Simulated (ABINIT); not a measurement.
# B2O3 (Cmc2_1): G0W0 on several meshes in ABINIT

Wanted: mesh dependence and cost of G0W0 for B2O3 (Cmc2_1).

Main program and level: ABINIT 10.8.3; PBEsol and many-body steps on it, plane waves.

## 1. Starting point

Symmetry: Cmc2_1, No. 36, orthorhombic system. The conventional cell has a = 7.817 Å, b = 4.618 Å, c = 4.133 Å, α = 90.00°, β = 90.00°, γ = 90.00°. B has 4 O at 1.38 to 1.51 Å nearest. Nearest to O lie 2 B at 1.38 Å. O has 3 B at 1.50 to 1.51 Å nearest. Farther neighbours and most contacts between anions are not listed.

Structure file:

```cif
data_structure
_symmetry_space_group_name_H-M 'Cmc2_1'
_symmetry_Int_Tables_number 36
_cell_length_a 7.8173
_cell_length_b 4.6184
_cell_length_c 4.1334
_cell_angle_alpha 90.000
_cell_angle_beta 90.000
_cell_angle_gamma 90.000
_cell_volume 149.23
loop_
_atom_site_label
_atom_site_type_symbol
_atom_site_symmetry_multiplicity
_atom_site_Wyckoff_symbol
_atom_site_fract_x
_atom_site_fract_y
_atom_site_fract_z
_atom_site_occupancy
B1 B 8 b 0.16500 0.15944 0.56779 1
O1 O 4 a 0.50000 0.74512 0.50019 1
O2 O 8 b 0.79082 0.86970 0.41841 1
```

The cell and positions are those that the Materials Project relaxed with its own functionals (PBE, PBE+U or r2SCAN), kept fixed.

## 2. Empty states on the mesh, 3×3×2 mesh, 402 bands

This step: ABINIT 10.8.3; DFT, PBEsol, plane waves, norm-conserving pseudopotentials.

The sums over transitions need many empty states on a uniform mesh; this step solves for them.

Input file run.abi:

```
acell 3*1.0 Angstrom
rprim 
  3.908652957500 -2.309224812200 0.000000000000
  3.908652957500 2.309224812200 0.000000000000
  0.000000000000 0.000000000000 4.133428500000
ntypat 2
znucl 5 8
natom 10
typat 1 1 1 1 2 2 2 2 2 2
xred 
  0.324448730000 0.005559930000 0.432205470000
  0.675551270000 0.994440070000 0.932205470000
  0.005559930000 0.324448730000 0.932205470000
  0.994440070000 0.675551270000 0.432205470000
  0.245118930000 0.754881070000 0.499814370000
  0.754881070000 0.245118930000 0.999814370000
  0.660523020000 0.921122190000 0.581586350000
  0.339476980000 0.078877810000 0.081586350000
  0.921122190000 0.660523020000 0.081586350000
  0.078877810000 0.339476980000 0.581586350000
pp_dirpath "pseudos"
pseudos "B.upf, O.upf"
ecut 36
ngkpt 3 3 2
nshiftk 1
shiftk 0 0 0
kptopt 1
chksymbreak 0
iscf -2
irdden 1
istwfk *1
nband 402
nbdbuf 36
tolwfr 1e-09
nstep 60
prtvol 0
indata_prefix "in"
outdata_prefix "out"
tmpdata_prefix "tmp"
```

Started as:

```console
> OMP_NUM_THREADS=1 mpirun -n 4 abinit run.abi > log
```

Numbers of over 12 decimals in the logs are rounded to 6 here.

The log of the run:

```text
.Version 10.8.3 of ABINIT. v10.8.2 released Aug 2026.

 Symmetries : space group Cm c 2_1 (# 36); Bravais oC (1-face-center ortho.)
[... echo of the input left out ...]
== DATASET  1 ==================================================================
-   mpi_nproc: 4, omp_nthreads: 1 (-1 if OMP is not activated)

--- !DatasetInfo
iteration_state: {dtset: 1, }
dimensions: {natom: 10, nkpt: 8, mband: 402, nsppol: 1, nspinor: 1, nspden: 1, mpw: 5220, }
cutoff_energies: {ecut:  36.0, pawecutdg:  -1.0, }
[...]
5.79216    5.80894    5.81562    5.83278    5.84222    5.84795    5.84982    5.86710
   5.89509    5.90964    5.92326    5.93379    5.95590    5.98018    5.99420    6.00505
   6.02057    6.04142
 prteigrs : prtvol=0 or 1, do not print more k-points.

== END DATASET(S) ==============================================================
================================================================================

 -outvars: echo values of variables after computation  --------
            nband         402
             nkpt           8
          spgroup          36
 [... the other variables as echoed above ...]

 Calculation completed.
```

The job ended after 4 min (4 MPI ranks of Arm Neoverse V2, shared host; peak memory 0.63 GiB).

This step gave:

```yaml
gap: 8.555 eV
k_of_the_valence_top: 0, 0, 0.5
k_of_the_conduction_bottom: 0, 0, 0
least_direct_gap: 8.796 eV
k_points_computed: 8
lowest_point_of_the_top_converged_band_above_the_valence_top: 149.5421 eV
```

On this mesh the gap is 8.555 eV.

The density comes from a self-consistent run that is not shown.

## 3. Screening, 3×3×2 mesh, 91 bands, screening to 68.6 eV

The RPA dielectric matrix is built and inverted for each q.

This step: RPA screening on PBEsol, plane waves, norm-conserving pseudopotentials.

Edit run.abi of step 2 so:

```diff
@@ -28,10 +28,11 @@
 chksymbreak 0
-iscf -2
-irdden 1
 istwfk *1
-nband 402
-nbdbuf 36
-tolwfr 1e-09
-nstep 60
-prtvol 0
+occopt 1
+irdwfk 1
+optdriver 3
+nband 91
+ecuteps 2.52
+inclvkb 2
+awtr 1
+symchi 1
 indata_prefix "in"
```

The log of the run:

```text
.Version 10.8.3 of ABINIT. v10.8.2 released Aug 2026.

 Symmetries : space group Cm c 2_1 (# 36); Bravais oC (1-face-center ortho.)
[... echo of the input left out ...]
== DATASET  1 ==================================================================
-   mpi_nproc: 4, omp_nthreads: 1 (-1 if OMP is not activated)

--- !DatasetInfo
iteration_state: {dtset: 1, }
dimensions: {natom: 10, nkpt: 8, mband: 91, nsppol: 1, nspinor: 1, nspden: 1, mpw: 5220, }
cutoff_energies: {ecut:  36.0, pawecutdg:  -1.0, }
electrons: {nelect:   4.80000000E+01, charge:   0.00000000E+00, occopt:   1.00000000E+00, tsmear:   1.00000000E-02, }

 SCREENING: Calculation of the susceptibility and dielectric matrices

 Based on a program developped by R.W. Godby, V. Olevano, G. Onida, and L. Reining.
 Incorporated in ABINIT by V. Olevano, G.-M. Rignanese, and M. Torrent.
.Using double precision arithmetic ; gwpc =  8

[... cell and pseudopotentials left out ...]
--------------------------------------------------------------------------------

 ==== K-mesh for the wavefunctions ====
 Number of points in the irreducible wedge :     8
[... list of points left out ...]
 Together with  4 symmetry operations and time-reversal symmetry
 yields    18 points in the full Brillouin Zone.

 ==== Q-mesh for the screening function ====
 Number of points in the irreducible wedge :     8
[... list of points left out ...]
 Together with  4 symmetry operations and time-reversal symmetry
 yields    18 points in the full Brillouin Zone.

 setmesh: FFT mesh size selected  =    32x   32x   30
          total number of points  =        30720

 vcoul_init : cutoff-mode = AUXILIARY_FUNCTION
 q-points for optical limit:   1
     1)      0.000010    0.000020    0.000030

- screening: taking advantage of time-reversal symmetry
- Maximum band index for partially occupied states nbvw = 24
- Remaining bands to be divided among processors   nbcw = 67
- Number of bands treated by each node ~16

 Number of electrons calculated from density =   48.0000; Expected =   48.0000
 average of density, n =  0.095326
 r_s =    1.3580
 omega_plasma =   29.7825 [eV]

 calculating chi0 at frequencies [eV] :
  1    0.000000E+00    0.000000E+00
  2    0.000000E+00    2.978249E+01

--------------------------------------------------------------------------------
  q-point number  1        q = ( 0.000000, 0.000000, 0.000000) [r.l.u.]
--------------------------------------------------------------------------------
[... chi0 elements left out ...]
 For q-point:  0.000010 0.000020 0.000030
  dielectric constant =   2.9334
  dielectric constant without local fields =   3.0716

  Average fulfillment of the sum rule on Im[epsilon] for q-point    1 :     50.35  [%]
[... wings left out ...]
  q-point number  2        q = ( 0.333333, 0.000000, 0.000000) [r.l.u.]
--------------------------------------------------------------------------------
[... chi0 elements left out ...]
  Average fulfillment of the sum rule on Im[epsilon] for q-point    2 :     61.00  [%]

 [... 6 further q-points ...]
```

Wall time 33 s (4 MPI ranks); peak memory 1.1 GiB; 2.2 min of CPU time.

Numbers from this step:

* ε∞ with local fields, on this mesh, along the program's q direction: 2.933
* the same without local fields: 3.072
* plasma frequency: 29.78 eV
* plane waves in the screening matrix: 91

Local fields lower ε∞ by 4 %. On a Γ-centred mesh this coarse the value itself is usually too large, while a short band sum pulls it down.

## 4. 3×3×2

The self-energy is evaluated for the states that the input lists, and the levels follow from it, in one-shot runs by the linearised quasiparticle equation.

This step: G0W0 on PBEsol, plane waves, norm-conserving pseudopotentials.

Edit run.abi of step 3 so:

```diff
@@ -31,8 +31,17 @@
 irdwfk 1
-optdriver 3
+optdriver 4
 nband 91
+gwcalctyp 0
+ecutsigx 36
+symsigma 1
+nkptgw 2
+kptgw 
+  0.0000000000 0.0000000000 0.5000000000
+  0.0000000000 0.0000000000 0.0000000000
+bdgw 
+  23 26
+  23 26
 ecuteps 2.52
-inclvkb 2
-awtr 1
-symchi 1
+irdscr 1
+ppmodel 1
 indata_prefix "in"
```

The log of the run:

```text
.Version 10.8.3 of ABINIT. v10.8.2 released Aug 2026.

 Symmetries : space group Cm c 2_1 (# 36); Bravais oC (1-face-center ortho.)
[... echo of the input left out ...]
== DATASET  1 ==================================================================
-   mpi_nproc: 4, omp_nthreads: 1 (-1 if OMP is not activated)

--- !DatasetInfo
iteration_state: {dtset: 1, }
dimensions: {natom: 10, nkpt: 8, mband: 91, nsppol: 1, nspinor: 1, nspden: 1, mpw: 5220, }
cutoff_energies: {ecut:  36.0, pawecutdg:  -1.0, }
electrons: {nelect:   4.80000000E+01, charge:   0.00000000E+00, occopt:   1.00000000E+00, tsmear:   1.00000000E-02, }

 SIGMA: Calculation of the GW corrections

 Based on a program developped by R.W. Godby, V. Olevano, G. Onida, and L. Reining.
 Incorporated in ABINIT by V. Olevano, G.-M. Rignanese, and M. Torrent.
.Using double precision arithmetic ; gwpc =  8

[... cell and pseudopotentials left out ...]
--------------------------------------------------------------------------------

 ==== K-mesh for the wavefunctions ====
 Number of points in the irreducible wedge :     8
[... list of points left out ...]
 Together with  4 symmetry operations and time-reversal symmetry
 yields    18 points in the full Brillouin Zone.

 ==== Q-mesh for screening function ====
 Number of points in the irreducible wedge :     8
[... list of points left out ...]
 Together with  4 symmetry operations and time-reversal symmetry
 yields    18 points in the full Brillouin Zone.

 vcoul_init : cutoff-mode = AUXILIARY_FUNCTION
 q-points for optical limit:   1
     1)      0.000010    0.000020    0.000030
 setmesh: FFT mesh size selected  =    54x   54x   48
          total number of points  =       139968

 Number of electrons calculated from density =   48.0000; Expected =   48.0000
 average of density, n =  0.095326
 r_s =    1.3580
 omega_plasma =   29.7825 [eV]

 === KS Band Gaps ===
  >>>> For spin  1
   Minimum direct gap =   8.7955 [eV], located at k-point      :   0.0000  0.0000  0.0000
   Fundamental gap    =   8.5549 [eV], Top of valence bands at :   0.0000  0.0000  0.5000
                                       Bottom of conduction at :   0.0000  0.0000  0.0000
 SIGMA fundamental parameters:
 PLASMON POLE MODEL  1
 number of plane-waves for SigmaX                 5217
 number of plane-waves for SigmaC and W             91
 number of plane-waves for wavefunctions          5217
 number of bands                                    91
 number of independent spin polarizations            1
 number of spinorial components                      1
 number of k-points in IBZ                           8
 number of q-points in IBZ                           8
 number of symmetry operations                       4
 number of k-points in BZ                           18
 number of q-points in BZ                           18
 number of frequencies for dSigma/dE                 9
 frequency step for dSigma/dE [eV]                0.25
 number of omega for Sigma on real axis              0
 max omega for Sigma on real axis  [eV]           0.00
 zcut for avoiding poles [eV]                     0.10

 EPSILON^-1 parameters (SCR file):
 dimension of the eps^-1 matrix on file             91
 dimension of the eps^-1 matrix used                91
 number of plane-waves for wavefunctions          5217
 number of bands                                    91
 number of q-points in IBZ                           8
 number of frequencies                               2
 number of real frequencies                          1
 number of imag frequencies                          1

 matrix elements of self-energy operator (all in [eV])

 Perturbative Calculation

--- !SelfEnergy_ee
iteration_state: {dtset: 1, }
kpoint     : [   0.000,    0.000,    0.500, ]
spin       : 1
KS_gap     :    8.934
QP_gap     :   12.228
Delta_QP_KS:    3.294
data: !SigmaeeData |
     Band     E0 <VxcDFT>   SigX SigC(E0)      Z dSigC/dE  Sig(E)    E-E0       E
       23   3.071 -20.366 -26.306   4.605   0.835  -0.197 -21.481  -1.115   1.955
       24   3.071 -20.365 -26.306   4.605   0.835  -0.197 -21.481  -1.115   1.955
       25  12.004 -13.974  -7.476  -3.977   0.865  -0.157 -11.795   2.179  14.183
       26  12.004 -13.974  -7.476  -3.977   0.865  -0.157 -11.795   2.179  14.183

--- !SelfEnergy_ee
iteration_state: {dtset: 1, }
kpoint     : [   0.000,    0.000,    0.000, ]
spin       : 1
KS_gap     :    8.796
QP_gap     :   11.310
Delta_QP_KS:    2.514
data: !SigmaeeData |
     Band     E0 <VxcDFT>   SigX SigC(E0)      Z dSigC/dE  Sig(E)    E-E0       E
       23   2.811 -19.789 -25.793   4.570   0.836  -0.196 -20.988  -1.199   1.612
       24   2.830 -20.117 -25.799   4.396   0.836  -0.195 -21.193  -1.076   1.754
       25  11.626 -12.858  -7.486  -3.725   0.873  -0.146 -11.420   1.438  13.064
       26  12.200 -13.065  -6.778  -3.709   0.868  -0.152 -10.827   2.238  14.438

== END DATASET(S) ==============================================================
================================================================================

 -outvars: echo values of variables after computation  --------
           etotal      0.0000000000E+00
            nband          91
             nkpt           8
          spgroup          36
 [... the other variables as echoed above ...]

 Calculation completed.
```

Wall time 3.8 s (4 MPI ranks); peak memory 0.64 GiB; 15 s of CPU time.

This step gave:

| Property | Result |
| --- | --- |
| G0W0 gap on the points computed | 11.11 eV |
| starting gap on the mesh | 8.555 eV |
| k of the valence top | 0, 0, 0.5 |
| k of the conduction bottom | 0, 0, 0 |
| Z at the valence top | 0.835 |
| Z at the conduction bottom | 0.873 |
| least direct G0W0 gap on the computed points | 11.31 eV |

The gap on the mesh goes from 8.55 eV to 11.11 eV, a correction of +2.55 eV.

## 5. Empty states on the mesh, 3×3×4 mesh, 99 bands

This step: DFT, PBEsol, plane waves, norm-conserving pseudopotentials.

Edit run.abi of step 4 so:

```diff
@@ -23,3 +23,3 @@
 ecut 36
-ngkpt 3 3 2
+ngkpt 3 3 4
 nshiftk 1
@@ -28,20 +28,10 @@
 chksymbreak 0
+iscf -2
+irdden 1
 istwfk *1
-occopt 1
-irdwfk 1
-optdriver 4
-nband 91
-gwcalctyp 0
-ecutsigx 36
-symsigma 1
-nkptgw 2
-kptgw 
-  0.0000000000 0.0000000000 0.5000000000
-  0.0000000000 0.0000000000 0.0000000000
-bdgw 
-  23 26
-  23 26
-ecuteps 2.52
-irdscr 1
-ppmodel 1
+nband 99
+nbdbuf 8
+tolwfr 1e-09
+nstep 60
+prtvol 0
 indata_prefix "in"
```

The log of the run:

```text
.Version 10.8.3 of ABINIT. v10.8.2 released Aug 2026.

 Symmetries : space group Cm c 2_1 (# 36); Bravais oC (1-face-center ortho.)
[... echo of the input left out ...]
== DATASET  1 ==================================================================
-   mpi_nproc: 4, omp_nthreads: 1 (-1 if OMP is not activated)

--- !DatasetInfo
iteration_state: {dtset: 1, }
dimensions: {natom: 10, nkpt: 12, mband: 99, nsppol: 1, nspinor: 1, nspden: 1, mpw: 5220, }
cutoff_energies: {ecut:  36.0, pawecutdg:  -1.0, }
[...]
1.65362    1.71059    1.71371    1.73516    1.77580    1.78699    1.81678    1.83036
   1.84200    1.87216    1.88526    1.88598    1.89813    1.99492    2.00759    2.01318
   2.06742    2.07823    2.12138
 prteigrs : prtvol=0 or 1, do not print more k-points.

== END DATASET(S) ==============================================================
================================================================================

 -outvars: echo values of variables after computation  --------
            nband          99
             nkpt          12
          spgroup          36
 [... the other variables as echoed above ...]

 Calculation completed.
```

The job ended after 43 s (4 MPI ranks; peak memory 0.39 GiB).

This step gave:

```
gap                                                           : 8.555 eV
k of the valence top                                          : 0, 0, 0.5
k of the conduction bottom                                    : 0, 0, 0
least direct gap                                              : 8.796 eV
k points computed                                             : 12
lowest point of the top converged band, above the valence top : 47.81 eV
```

On this mesh the gap is 8.555 eV.

## 6. Screening, 3×3×4 mesh, 91 bands, screening to 68.6 eV

This step: RPA screening on PBEsol, plane waves, norm-conserving pseudopotentials.

Edit run.abi of step 5 so:

```diff
@@ -28,10 +28,11 @@
 chksymbreak 0
-iscf -2
-irdden 1
 istwfk *1
-nband 99
-nbdbuf 8
-tolwfr 1e-09
-nstep 60
-prtvol 0
+occopt 1
+irdwfk 1
+optdriver 3
+nband 91
+ecuteps 2.52
+inclvkb 2
+awtr 1
+symchi 1
 indata_prefix "in"
```

The log of the run:

```text
.Version 10.8.3 of ABINIT. v10.8.2 released Aug 2026.

 Symmetries : space group Cm c 2_1 (# 36); Bravais oC (1-face-center ortho.)
[... echo of the input left out ...]
== DATASET  1 ==================================================================
-   mpi_nproc: 4, omp_nthreads: 1 (-1 if OMP is not activated)

--- !DatasetInfo
iteration_state: {dtset: 1, }
dimensions: {natom: 10, nkpt: 12, mband: 91, nsppol: 1, nspinor: 1, nspden: 1, mpw: 5220, }
cutoff_energies: {ecut:  36.0, pawecutdg:  -1.0, }
electrons: {nelect:   4.80000000E+01, charge:   0.00000000E+00, occopt:   1.00000000E+00, tsmear:   1.00000000E-02, }

 SCREENING: Calculation of the susceptibility and dielectric matrices

 Based on a program developped by R.W. Godby, V. Olevano, G. Onida, and L. Reining.
 Incorporated in ABINIT by V. Olevano, G.-M. Rignanese, and M. Torrent.
.Using double precision arithmetic ; gwpc =  8

[... cell and pseudopotentials left out ...]
--------------------------------------------------------------------------------

 ==== K-mesh for the wavefunctions ====
 Number of points in the irreducible wedge :    12
[... list of points left out ...]
 Together with  4 symmetry operations and time-reversal symmetry
 yields    36 points in the full Brillouin Zone.

 ==== Q-mesh for the screening function ====
 Number of points in the irreducible wedge :    12
[... list of points left out ...]
 Together with  4 symmetry operations and time-reversal symmetry
 yields    36 points in the full Brillouin Zone.

 setmesh: FFT mesh size selected  =    32x   32x   30
          total number of points  =        30720

 vcoul_init : cutoff-mode = AUXILIARY_FUNCTION
 q-points for optical limit:   1
     1)      0.000010    0.000020    0.000030

- screening: taking advantage of time-reversal symmetry
- Maximum band index for partially occupied states nbvw = 24
- Remaining bands to be divided among processors   nbcw = 67
- Number of bands treated by each node ~16

 Number of electrons calculated from density =   48.0000; Expected =   48.0000
 average of density, n =  0.095326
 r_s =    1.3580
 omega_plasma =   29.7825 [eV]

 calculating chi0 at frequencies [eV] :
  1    0.000000E+00    0.000000E+00
  2    0.000000E+00    2.978249E+01

--------------------------------------------------------------------------------
  q-point number  1        q = ( 0.000000, 0.000000, 0.000000) [r.l.u.]
--------------------------------------------------------------------------------
[... chi0 elements left out ...]
 For q-point:  0.000010 0.000020 0.000030
  dielectric constant =   2.9350
  dielectric constant without local fields =   3.0738

  Average fulfillment of the sum rule on Im[epsilon] for q-point    1 :     50.37  [%]
[... wings left out ...]
  q-point number  2        q = ( 0.333333, 0.000000, 0.000000) [r.l.u.]
--------------------------------------------------------------------------------
[... chi0 elements left out ...]
  Average fulfillment of the sum rule on Im[epsilon] for q-point    2 :     61.02  [%]

 [... 10 further q-points ...]
```

Run time: 66 s. Hardware: 4 MPI ranks; peak memory 1.5 GiB; 4.4 min of CPU time.

This step gave:

```yaml
eps_infinity_with_local_fields_on_this_mesh_along_the_program_s_q_direction: 2.935
the_same_without_local_fields: 3.074
plasma_frequency: 29.78 eV
plane_waves_in_the_screening_matrix: 91
```

[end of part 1 of 2]

[Paths, hosts, dates, memory and timing lines, banners, echoed tables and standing remarks are left out of the program output.]

[Logs are printed without paths, hosts, clocks, repeated set-up lines and the standing remarks that a program may print on its own settings, such as how far it seeks lower states.]

[Runs of the session that timed out or met a known fault of the program may be left out.]

[Hosts, paths, dates, database ids (printed as entryN), source tags and the programs' standing remarks are cut or masked in the printed files.]

[G0W0 gaps are taken among the corrected bands and points alone; a level outside them can change the order at an edge.]

[Where the unnamed code stands beside ABINIT at settings called matched, ABINIT's density can come from a denser mesh and the files from another edition; pairs whose starting gaps differed by over 0.03 eV were left out, so agreement reads better than it is.]
